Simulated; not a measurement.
## BP (F-43m): F_P, q = +2

How does the lattice of BP (F-43m) respond to F_P at charge +2, and which states lie at the filling edge? The model is a cell of 54 host atoms with 1 P taken out and 1 F put in.

Program: an electronic-structure code. Level of theory: plane-wave PAW DFT, r2SCAN; relaxation and single points of a defect supercell at fixed charge in a uniform background. Results are calculated unless marked as measured.

## Step 1: Set-up

The cell holds 54 atoms: 27 B, 26 P and 1 F. Cell: a = 9.623 Å, b = 9.623 Å, c = 9.623 Å, α = 60.0°, β = 60.0°, γ = 60.0°. It derives from BP (space group F-43m). Nearest the centre at fractional (0.250, 0.583, 0.583): F10 at 0.00 Å, B35 at 1.96 Å, B29 at 1.96 Å, B17 at 1.96 Å, B33 at 1.96 Å, P28 at 3.21 Å, P14 at 3.21 Å, P6 at 3.21 Å. The cell carries charge +2.

Coordinates:

```xyz
54
Lattice="0.0000 6.8046 6.8046 6.8046 0.0000 6.8046 6.8046 6.8046 0.0000" Properties=species:S:1:pos:R:3 pbc="T T T"
B     0.0000    0.0000    0.0000
P     3.4023    3.4023    3.4023
B     2.2682    2.2682    0.0000
P     5.6705    5.6705    3.4023
B     4.5364    4.5364    0.0000
P     7.9386    7.9386    3.4023
B     2.2682    0.0000    2.2682
P     5.6705    3.4023    5.6705
B     4.5364    2.2682    2.2682
F     7.9386    5.6705    5.6705
B     6.8046    4.5364    2.2682
P    10.2068    7.9386    5.6705
B     4.5364    0.0000    4.5364
P     7.9386    3.4023    7.9386
B     6.8046    2.2682    4.5364
P    10.2068    5.6705    7.9386
B     9.0727    4.5364    4.5364
P    12.4750    7.9386    7.9386
B     0.0000    2.2682    2.2682
P     3.4023    5.6705    5.6705
B     2.2682    4.5364    2.2682
P     5.6705    7.9386    5.6705
B     4.5364    6.8046    2.2682
P     7.9386   10.2068    5.6705
B     2.2682    2.2682    4.5364
P     5.6705    5.6705    7.9386
B     4.5364    4.5364    4.5364
P     7.9386    7.9386    7.9386
B     6.8046    6.8046    4.5364
P    10.2068   10.2068    7.9386
B     4.5364    2.2682    6.8046
P     7.9386    5.6705   10.2068
B     6.8046    4.5364    6.8046
P    10.2068    7.9386   10.2068
B     9.0727    6.8046    6.8046
P    12.4750   10.2068   10.2068
B     0.0000    4.5364    4.5364
P     3.4023    7.9386    7.9386
B     2.2682    6.8046    4.5364
P     5.6705   10.2068    7.9386
B     4.5364    9.0727    4.5364
P     7.9386   12.4750    7.9386
B     2.2682    4.5364    6.8046
P     5.6705    7.9386   10.2068
B     4.5364    6.8046    6.8046
P     7.9386   10.2068   10.2068
B     6.8046    9.0727    6.8046
P    10.2068   12.4750   10.2068
B     4.5364    4.5364    9.0727
P     7.9386    7.9386   12.4750
B     6.8046    6.8046    9.0727
P    10.2068   10.2068   12.4750
B     9.0727    9.0727    9.0727
P    12.4750   12.4750   12.4750
```

The host's dielectric constants go in as inputs: 9.31 for the electrons alone, 9.42 with the ions, computed on the host (DFPT, PBEsol, on the r2SCAN cell), and a cell off the functional's own equilibrium shifts the ionic part.

The cell's shortest repeat is 9.6 Å.

The total moment is held at 2 μB.

## Step 2: Relaxation, r2SCAN

Each atom starts 0.05 Å or so off its site in a random direction: a symmetric start keeps its symmetry, and would miss off-centre moves and Jahn–Teller distortions. Forces are taken on a 2×2×2 shifted mesh. The cell holds 2 electrons fewer than the neutral one, with a uniform background that keeps it neutral on the whole. The moment is locked at 2 μB to get this spin state; other moments, where tried, are runs of their own.

qp2_M2.relax/input.yaml reads:

```yaml
crystal:
  lattice:
    - [0.0, 2.26818541, 2.26818541]
    - [2.26818541, 0.0, 2.26818541]
    - [2.26818541, 2.26818541, 0.0]
  atoms:
    - { symbol: B, position: [0.0, 0.0, 0.0] }
    - { symbol: P, position: [0.75, 0.75, 0.75] }
  supercell: [3, 3, 3]
  defects: [{ substitution: { at: 9, symbol: F } }]
total_charge: 2
basis:
  ecutwfc: 500
  xc_grid: 2
hamiltonian:
  xc: r2scan
  pseudopotentials: { kind: paw, paw: { folder: soft_1 } }
kpoints:
  mp_grid: { grid: [2, 2, 2], shift: [0.5, 0.5, 0.5] }
magnetization:
  spin_polarized: true
  initial_magnetization: 2
  spin_locking: { lock_magnetization: hard }
scf:
  occupations: { method: fixed }
  max_iter: 80
output:
  forces: true
  charged_corrections: { epsilon: 9.31, static_epsilon: 9.42 }
relax:
  f_tol: 0.02
  max_steps: 80
  random_displacement: { amplitude: 0.05, seed: 6257 }
checkpoint:
  write: "../qp2_M2.relax.run"
  compress: false
  write_wavefunctions: true
  write_every: 100000
```

The run is started by

```bash
dft run input.yaml --threads 4 --pin off --max-ram 7536MiB --backend cpu --events-out ev --progress --plain --runs-dir out
```

Numbers of over 12 decimals in the logs are rounded to 6 here.

What it wrote:

```text
[... repeated set-up lines and file paths are left out, and long positions are rounded to six places ...]
Warning: This run holds its total moment fixed (magnetization.spin_locking.lock_magnetization: hard) and mixes its density by anderson or broyden (scf.mixing.algorithm, typed or taken by auto). [...]
Engine: dft, aarch64-unknown-linux-gnu
Pseudopotentials: kind: paw
Pseudopotential: B, paw, valence charge 3, recommended cutoff 500 eV (meta_gga), soft_1/B.paw
Pseudopotential: P, paw, valence charge 5, recommended cutoff 500 eV (meta_gga), soft_1/P.paw
Pseudopotential: F, paw, valence charge 7, recommended cutoff 500 eV (meta_gga), soft_1/F.paw
Functional definition: r2SCAN
  parameter k0 = 0.174
  parameter k1 = 0.065
  parameter a1 = 4.9479
  exchange = r2scan_x(k0 = k0, k1 = k1, a1 = a1)
  correlation = r2scan_c
Crystal: 54 atoms, lattice volume = 630.129 Å³
Basis set: ecut = 500 eV, 16049 PW (Γ), exchange–correlation on 144×144×144 points (8 copies of the dense FFT grid, shifted against one another)
Bands: 163, of which v1, the nominal top of the filled ones, is band 108 counted from 1 (107 counted from 0)
Symmetry: 1 space group operations
k-points: 4 of 8 (time reversal used)
Non-local potential: B, projectors of the file, l = 0: 2, l = 1: 2, l = 2: 1
Non-local potential: P, projectors of the file, l = 0: 2, l = 1: 2, l = 2: 1
Non-local potential: F, projectors of the file, l = 0: 2, l = 1: 2, l = 2: 1
PAW form: soft (Blöchl's): semilocal exchange-correlation on the pseudo side does not see the compensation charge
PAW frozen core: B, regenerated for the run's functional (the file was generated under x = pbe(κ = 0.804, μ = 0.219515), c = pbe(β = 0.066725))
PAW frozen core: P, regenerated for the run's functional (the file was generated under x = pbe(κ = 0.804, μ = 0.219515), c = pbe(β = 0.066725))
PAW frozen core: F, regenerated for the run's functional (the file was generated under x = pbe(κ = 0.804, μ = 0.219515), c = pbe(β = 0.066725))
PAW one-centre angular grid: B, 302 points (default); XC on 223 of its mesh's 2233 points in the sphere
PAW one-centre angular grid: P, 302 points (default); XC on 160 Gauss nodes
PAW one-centre angular grid: F, 302 points (default); XC on 160 Gauss nodes
Initial density: superposition of atomic densities (chi_scale 0.1, normalization cell, long waves 7 % of neutral atoms scaled as one to the charged cell's electrons (reshape's long-wave potential 1.07 eV rms, cloud 1.41 Å wide))
Starting moments: Σ|m| = 2 μB on 54 of 54 sites
Initial wavefunctions: pseudopotential atomic-orbital guess
Functional: x = r2scan, c = r2scan; τ floored in thin density (d = 2e-4 eV/Å³)
SCF iter   1: F=—  HF=-24853.973034 eV  |F-HF|=—  |Δ(HF+E_count)|=         —  Δρ=9.40e-2 (↑8.71e-2 ↓9.40e-2)  dr2=3.55e2  dr2_τ=2.76e0  dr2_m=1.19e-1  M=2.000 μB ∫|m|=2.000 μB  β_m=1.20  ethr=3.10e-3  ⟨swp⟩=6.4  Hψ=5155  notcnv=0  defer=406
preconditioner: auto → Resta (q_TF=auto, 2.282 Å⁻¹)  ε∞=4.5  [insulator: Δε(μ)=0.002 eV  Ē_g=11.658 eV  n_scr=136 (ndim 8)  ℏωp=21.7 eV  f_vac=0.000  ε∞_Penn≈4.5]
spin=Collinear: Resta preconditioning applied to the charge; magnetization (m = ρ↑ − ρ↓) channel mixes plain (no charge-response kernel on spin).
SCF iter   2: F=—  HF=-24818.380210 eV  |F-HF|=—  |Δ(HF+E_count)|=    3.56e1  Δρ=4.17e-2 (↑3.85e-2 ↓4.17e-2)  dr2=3.28e1  dr2_τ=9.66e-1  dr2_m=1.22e-1  M=2.000 μB ∫|m|=2.007 μB  β_m=1.20  ethr=3.10e-3  ⟨swp⟩=5.5  Hψ=5556  notcnv=0  defer=420  κ⁻¹=1.0e0(r=1)
SCF iter   3: F=—  HF=-24814.065932 eV  |F-HF|=—  |Δ(HF+E_count)|=    4.31e0  Δρ=2.43e-2 (↑2.43e-2 ↓2.38e-2)  dr2=1.39e1  dr2_τ=6.11e-2  dr2_m=2.07e-3  M=2.000 μB ∫|m|=2.059 μB  β_m=1.20  ethr=3.10e-3  ⟨swp⟩=2.4  Hψ=2271  notcnv=0  defer=414  κ⁻¹=1.4e-2(r=2)
SCF iter   4: F=—  HF=-24812.372216 eV  |F-HF|=—  |Δ(HF+E_count)|=    1.69e0  Δρ=1.06e-2 (↑1.06e-2 ↓9.78e-3)  dr2=2.63e0  dr2_τ=1.86e-2  dr2_m=5.34e-3  M=2.000 μB ∫|m|=2.146 μB  β_m=1.20  ethr=3.10e-3  ⟨swp⟩=3.0  Hψ=2288  notcnv=0  defer=422  κ⁻¹=2.2e-3(r=3)
SCF iter   5: F=—  HF=-24812.100304 eV  |F-HF|=—  |Δ(HF+E_count)|=   2.72e-1  Δρ=5.08e-3 (↑4.57e-3 ↓5.08e-3)  dr2=6.14e-1  dr2_τ=3.54e-3  dr2_m=3.06e-3  M=2.000 μB ∫|m|=2.138 μB  β_m=1.20  ethr=1.22e-3  ⟨swp⟩=3.2  Hψ=1554  notcnv=0  defer=423  κ⁻¹=6.3e-4(r=4)
SCF iter   6: F=—  HF=-24812.072140 eV  |F-HF|=—  |Δ(HF+E_count)|=   2.82e-2  Δρ=2.43e-3 (↑1.94e-3 ↓2.43e-3)  dr2=1.05e-1  dr2_τ=1.12e-3  dr2_m=1.18e-3  M=2.000 μB ∫|m|=2.115 μB  β_m=1.20  ethr=2.84e-4  ⟨swp⟩=3.5  Hψ=2277  notcnv=0  defer=424  κ⁻¹=1.1e-4(r=5)
SCF iter   7: F=—  HF=-24812.069955 eV  |F-HF|=—  |Δ(HF+E_count)|=   2.19e-3  Δρ=9.73e-4 (↑9.73e-4 ↓8.77e-4)  dr2=1.52e-2  dr2_τ=2.31e-4  dr2_m=9.29e-5  M=2.000 μB ∫|m|=2.115 μB  β_m=1.20  ethr=4.88e-5  ⟨swp⟩=3.0  Hψ=1798  notcnv=0  defer=424  κ⁻¹=3.6e-5(r=6)
SCF iter   8: F=—  HF=-24812.072960 eV  |F-HF|=—  |Δ(HF+E_count)|=   3.00e-3  Δρ=4.89e-4 (↑4.81e-4 ↓4.89e-4)  dr2=3.66e-3  dr2_τ=8.25e-5  dr2_m=2.78e-6  M=2.000 μB ∫|m|=2.118 μB  β_m=1.20  ethr=7.03e-6  ⟨swp⟩=3.6  Hψ=1811  notcnv=0  defer=424  κ⁻¹=1.5e-6(r=7)
SCF iter   9: F=—  HF=-24812.074028 eV  |F-HF|=—  |Δ(HF+E_count)|=   1.07e-3  Δρ=1.24e-4 (↑1.24e-4 ↓1.20e-4)  dr2=2.33e-4  dr2_τ=3.54e-6  dr2_m=3.21e-6  M=2.000 μB ∫|m|=2.119 μB  β_m=1.20  ethr=1.69e-6  ⟨swp⟩=2.2  Hψ=2186  notcnv=0  defer=424  κ⁻¹=2.1e-7(r=8)
SCF iter  10: F=—  HF=-24812.074118 eV  |F-HF|=—  |Δ(HF+E_count)|=   8.95e-5  Δρ=6.65e-5 (↑6.61e-5 ↓6.65e-5)  dr2=8.31e-5  dr2_τ=8.40e-7  dr2_m=4.59e-7  M=2.000 μB ∫|m|=2.118 μB  β_m=1.20  ethr=1.08e-7  ⟨swp⟩=2.4  Hψ=1630  notcnv=0  defer=424  κ⁻¹=2.6e-6(r=8)
SCF iter  11: F=—  HF=-24812.074132 eV  |F-HF|=—  |Δ(HF+E_count)|=   1.39e-5  Δρ=1.87e-5 (↑1.50e-5 ↓1.87e-5)  dr2=6.01e-6  dr2_τ=9.63e-8  dr2_m=1.41e-7  M=2.000 μB ∫|m|=2.117 μB  β_m=1.20  ethr=4.63e-9  ⟨swp⟩=3.4  Hψ=4243  notcnv=0  κ⁻¹=4.5e-7(r=8)
SCF iter  12: F=—  HF=-24812.074133 eV  |F-HF|=—  |Δ(HF+E_count)|=   8.83e-7  Δρ=8.46e-6 (↑7.70e-6 ↓8.46e-6)  dr2=1.56e-6  dr2_τ=4.55e-8  dr2_m=2.53e-8  M=2.000 μB ∫|m|=2.118 μB  β_m=1.20  ethr=2.78e-9  ⟨swp⟩=4.1  Hψ=3082  notcnv=0  κ⁻¹=1.2e-6(r=8)
SCF iter  13: F=-24812.074133 eV  HF=-24812.074133 eV  |F-HF|=1.20e-8  |Δ(HF+E_count)|=   1.27e-7  Δρ=4.45e-6 (↑4.45e-6 ↓4.12e-6)  dr2=3.74e-7  dr2_τ=1.20e-8  dr2_m=2.93e-9  M=2.000 μB ∫|m|=2.118 μB  ethr=7.23e-10  ⟨swp⟩=3.9  Hψ=2851  notcnv=0
SCF 1 converged in 13 iterations: F = -24812.074133 eV  dr2 = 3.74e-7
  greatest PAW one-centre occupation: 0.954 electrons in one spin orbital (limit 2), on the F atom at site 9 (counted from 0), in its partial waves of l = 0
[...]
SCF iter   6: F=—  HF=-24814.549596 eV  |F-HF|=—  |Δ(HF+E_count)|=   7.47e-7  Δρ=1.25e-5 (↑1.25e-5 ↓1.21e-5)  dr2=2.51e-6  dr2_τ=4.86e-8  dr2_m=2.97e-7  M=2.000 μB ∫|m|=2.138 μB  β_m=1.20  ethr=1.63e-8  ⟨swp⟩=2.0  Hψ=1510  notcnv=0  defer=424  κ⁻¹=3.0e-4(r=5)
SCF iter   7: F=—  HF=-24814.549598 eV  |F-HF|=—  |Δ(HF+E_count)|=   1.52e-6  Δρ=8.34e-6 (↑8.34e-6 ↓7.93e-6)  dr2=1.41e-6  dr2_τ=1.06e-8  dr2_m=6.86e-8  M=2.000 μB ∫|m|=2.138 μB  β_m=1.20  ethr=1.16e-9  ⟨swp⟩=2.5  Hψ=1761  notcnv=0  defer=424  κ⁻¹=1.2e-4(r=6)
SCF iter   8: F=—  HF=-24814.549599 eV  |F-HF|=—  |Δ(HF+E_count)|=   5.13e-7  Δρ=3.98e-6 (↑3.64e-6 ↓3.98e-6)  dr2=2.83e-7  dr2_τ=1.78e-9  dr2_m=5.28e-9  M=2.000 μB ∫|m|=2.138 μB  β_m=1.20  ethr=6.54e-10  ⟨swp⟩=2.6  Hψ=1785  notcnv=0  defer=424  κ⁻¹=2.9e-5(r=7)
SCF iter   9: F=—  HF=-24814.549599 eV  |F-HF|=—  |Δ(HF+E_count)|=   1.51e-7  Δρ=1.74e-6 (↑1.74e-6 ↓1.49e-6)  dr2=7.56e-8  dr2_τ=6.11e-10  dr2_m=3.74e-9  M=2.000 μB ∫|m|=2.138 μB  β_m=1.20  ethr=4.63e-11  ⟨swp⟩=5.0  Hψ=3749  notcnv=0  κ⁻¹=8.2e-6(r=8)
SCF iter  10: F=—  HF=-24814.549599 eV  |F-HF|=—  |Δ(HF+E_count)|=   2.04e-8  Δρ=7.33e-7 (↑7.33e-7 ↓7.19e-7)  dr2=1.27e-8  dr2_τ=1.18e-10  dr2_m=6.54e-10  M=2.000 μB ∫|m|=2.138 μB  β_m=1.20  ethr=3.50e-11  ⟨swp⟩=4.0  Hψ=3403  notcnv=0  κ⁻¹=6.3e-6(r=8)
SCF iter  11: F=-24814.549599 eV  HF=-24814.549599 eV  |F-HF|=1.02e-10  |Δ(HF+E_count)|=   4.50e-9  Δρ=3.58e-7 (↑3.58e-7 ↓3.35e-7)  dr2=2.18e-9  dr2_τ=3.30e-11  dr2_m=1.21e-10  M=2.000 μB ∫|m|=2.138 μB  ethr=5.88e-12  ⟨swp⟩=3.5  Hψ=2842  notcnv=0
SCF 9 converged in 11 iterations: F = -24814.549599 eV  dr2 = 2.18e-9
relax step   9: F+E_penalty+E_count = -24814.54959870 eV  Δ(F+E_penalty+E_count) = -5.447e-3 eV  max|allowed force component| = 1.676e-2 eV/Å  Δτ_max = 0.0051 Å  (11 SCF iters, accepted)
NSCF: frozen V_eff on 4 k-points
the band table was solved once a step of the walk had ended and its energy, with any forces and stress, was formed, with the checks that follow a solve (7935 applications of the Hamiltonian). They found nothing against the state; [...]
iter 1 solved again at ethr=1.01e-12 eV; its pass at ethr=3.10e-3 eV (dr2=2.18e-9 eV) is discarded
SCF iter   1: F=—  HF=-24814.549599 eV  |F-HF|=—  |Δ(HF+E_count)|=         —  Δρ=3.58e-7 (↑3.58e-7 ↓3.35e-7)  dr2=2.18e-9  dr2_τ=3.32e-11  dr2_m=1.21e-10  M=2.000 μB ∫|m|=2.138 μB  β_m=1.20  ethr=1.01e-12  ⟨swp⟩=2.8  Hψ=4619  notcnv=0
SCF iter   2: F=-24814.549599 eV  HF=-24814.549599 eV  |F-HF|=1.13e-10  |Δ(HF+E_count)|=  5.49e-10  Δρ=2.56e-7 (↑2.56e-7 ↓2.27e-7)  dr2=1.54e-9  dr2_τ=1.10e-11  dr2_m=2.97e-11  M=2.000 μB ∫|m|=2.138 μB  ethr=1.01e-12  ⟨swp⟩=2.5  Hψ=2204  notcnv=0
SCF 10 converged in 2 iterations: F = -24814.549599 eV  dr2 = 1.54e-9
NSCF: frozen V_eff on 4 k-points
the band table was solved once a step of the walk had ended and its energy, with any forces and stress, was formed, with the checks that follow a solve (4892 applications of the Hamiltonian). They found nothing against the state; [...]
SCF converged after 2 iterations
Stability not checked: this state was not tested for a lower state beside it, because the mixer in use, unlike msr1, does not test its closes by its own steps (another_mixer; see scf.mixing.algorithm and scf.lower_state_search)
Magnetization: 2.0000 μB (109.0000 up, 107.0000 down)
Absolute magnetization: 2.1415 μB (∫|ρ↑−ρ↓|, with the PAW one-centre terms)
Spin contamination: 0.0167 ħ² per cell (⟨S²⟩ above its minimum at these occupations)
Per-site moments (μB) at R_I (Å): [(0.017641, 0.805692), (0.00643101, 0.808268), (0.020237, 0.804604), [... 51 left out ...]
Free energy (F): -24814.549599 eV
Harris-Foulkes:  -24814.549599 eV  (|F-HF|=1.13e-10)
Internal energy: -24814.549599 eV  (E = F + TS)
E sigma→0 (E₀):  -24814.549599 eV
Fermi energy:    8.932449 (↑ 9.265984, ↓ 8.598915) eV
--- Per-component energies (eV) ---
  E_band       = 414.567308
  E_kinetic    = 3344.235499
  E_local      = -2351.546813  (includes V_loc(G=0)·N_el)
  E_nonlocal   = 1103.810246
  E_hartree    = 738.522804
  E_xc         = -2722.806106
  E_vxc        = -2952.771785  (∫ρ·V_xc dr)
  E_paw        = -17071.808416  (= ΣΔE_a)
  E_vpaw       = -343.304725  (= ΣTr[D̂ρ^β])
  E_aug_tail   = 0.000296  (compensation charges beyond the density's cutoff)
  E_vtau       = 137.099059  (kinetic-family band-sum trace: ∫τ·v_τ [+ j·A + Jᵃ·Aᵃ] dr)
  E_ewald      = -7852.065879
  E_core_change = -2.891230  (= ΣΔE_core)
  E_smearing   = -0.000000  (= −TS)
  E_closure    = 0.000000  (closes the sum)
  E_deformation_potential = 32.006964  (in the stress; not in F)
  Σ components = -24814.549599   (vs F -24814.549599, Δ=0.00e0)
--- Forces (eV/Å), atoms counted from 1 ---
  atom   1  B     -0.00347120     0.00362453     0.00254902
  atom   2  P      0.00766936    -0.00172785    -0.00480240
  [... 5 atoms left out ...]
  atom   8  P      0.00438819    -0.00361785    -0.01182248
  [... 1 atom left out ...]
  atom  10  F      0.00077966    -0.00225564     0.00750135
  [... 3 atoms left out ...]
  atom  14  P      0.01129551    -0.00506227    -0.00284078
  [... 1 atom left out ...]
  atom  16  P      0.00661120    -0.00609793    -0.00750043
  atom  17  B     -0.00767342    -0.00826521     0.00209283
  [... 4 atoms left out ...]
  atom  22  P      0.00686199    -0.00598824    -0.00029360
  [... 3 atoms left out ...]
  atom  26  P      0.01032606     0.00643933    -0.00711487
  [... 2 atoms left out ...]
  atom  29  B     -0.00612833     0.00575631     0.00321548
  [... 3 atoms left out ...]
  atom  33  B     -0.01623354    -0.01677088     0.01420056
  [... 1 atom left out ...]
  atom  35  B     -0.00622073     0.00635252     0.00555851
  [... 19 atoms left out ...]
  max |Σ_I F_I| component: 1.63e-3 eV/Å
--- Charged-cell corrections in eV (Makov–Payne, q = +2.000 e, ε = 9.420) ---
  F (periodic)     = -24814.549599  (uncorrected; the corrections below are reported, never added to it)
  E_corr1          = +1.029977  (monopole, q²α_M/2εL)
  F Makov-Payne    = -24813.519622  (F + E_corr1; no measured alignment; for a localised charge, not one spread in a band: unchecked)
  no potential alignment in this run, which stands beside a crystal: run the host's input off dft write-host-input, and read the two finished runs by dft place-levels (neither reads a slab, a wire or a sheet, whose cell leaves a vacuum)
--- Band table (eV; the first three rows and the last of 8) ---
  k-point 0 ↑: bands = ["-18.0222", "-7.0920", "-6.0946", "-5.5082", [... 155 left out ...] "15.3524", "15.6432", "15.6926", "16.1615"]
  k-point 1 ↑: bands = ["-18.0222", "-6.7664", "-6.4198", "-6.0707", [... 155 left out ...] "15.3832", "15.4793", "15.5375", "15.6388"]
  [... further k-points left out ...]
--- Relaxed structure (9 steps of the walk, 8 accepted, 0 SCFs on fresh bases) ---
  F+E_penalty+E_count = -24814.54959870 eV   max|allowed force component| = 1.676e-2 eV/Å
  atoms:
    - { symbol: B, position: [-0.000407, -0.000190, -0.000179] }
    - { symbol: P, position: [0.250101, 0.250287, 0.250304] }
    [... 5 atoms left out ...]
    - { symbol: P, position: [0.248461, 0.582262, 0.251356] }
    [... 1 atom left out ...]
    - { symbol: F, position: [0.183179, 0.603561, 0.604669] }
    [... 3 atoms left out ...]
    - { symbol: P, position: [0.248744, 0.918963, 0.250996] }
    [... 1 atom left out ...]
    - { symbol: P, position: [0.248598, 0.918503, 0.582356] }
    - { symbol: B, position: [0.000378, 0.665634, 0.666199] }
    [... 4 atoms left out ...]
    - { symbol: P, position: [0.585624, 0.250718, 0.582369] }
    [... 3 atoms left out ...]
    - { symbol: P, position: [0.585638, 0.582214, 0.250912] }
    [... 2 atoms left out ...]
    - { symbol: B, position: [0.345981, 0.294809, 0.679702] }
    [... 3 atoms left out ...]
    - { symbol: B, position: [0.345985, 0.679383, 0.295421] }
    [... 1 atom left out ...]
    - { symbol: B, position: [0.345825, 0.679211, 0.679222] }
    [... 19 atoms left out ...]
```

Run time: 12 min. Hardware: 4 threads of Arm Neoverse V1, shared host; peak memory 3.6 GiB.

Step by step:

```csv
step,energy less that of the first step (eV),largest force component (eV/Å)
1,0.0000,1.9100
2,-1.4176,0.9489
3,-1.9235,0.5126
4,-2.1947,0.9330
5,-2.2239,1.9536
6,-2.4543,0.3220
7,-2.4700,0.0945
8,-2.4459,0.1943
9,-2.4755,0.0168
```

Relaxation step 8 was tried and not accepted.

The atoms that moved most (Å, from the sites as typed, ahead of the random displacement, the mean shift of all atoms taken out):

```csv
atom,dx,dy,dz,length
F10,0.280,-0.308,-0.314,0.521
B29,-0.176,0.177,-0.173,0.304
B33,-0.174,-0.170,0.175,0.300
B35,0.168,0.172,0.173,0.297
P26,-0.004,0.024,0.011,0.027
P22,-0.005,0.011,0.023,0.026
P6,0.021,0.009,0.000,0.023
P14,0.020,0.000,0.010,0.022
```

The largest force component ends at 0.0168 eV/Å, within the tolerance of 0.02 eV/Å. The energy fell by 2.48 eV, counted from the randomly displaced start.

Neighbours of F10 at the end:

```csv
atom,distance (Å)
B17,1.436
B29,2.477
B33,2.480
B35,2.506
P46,2.786
P48,2.810
P52,2.813
P4,3.225
P8,3.229
P6,3.251
P14,3.261
P12,3.274
P16,3.279
```

Among the atoms that came to bonding distance: B17–F10 1.44 Å (from 1.96).

(Part 1 of 2 ends here.)

[Logs are printed without paths, hosts, clocks, repeated set-up lines and the standing remarks that a program may print on its own settings, such as how far it seeks lower states.]

[Hosts, paths, dates, database ids (printed as entryN), source tags and the programs' standing remarks are cut or masked in the printed files.]

[A defect's name tells the site on which it was built; relaxed atoms can leave that site.]

[For some hosts the program warned that the k-mesh of the response run may be too coarse for force constants and the static dielectric constant; such warnings are not shown here.]
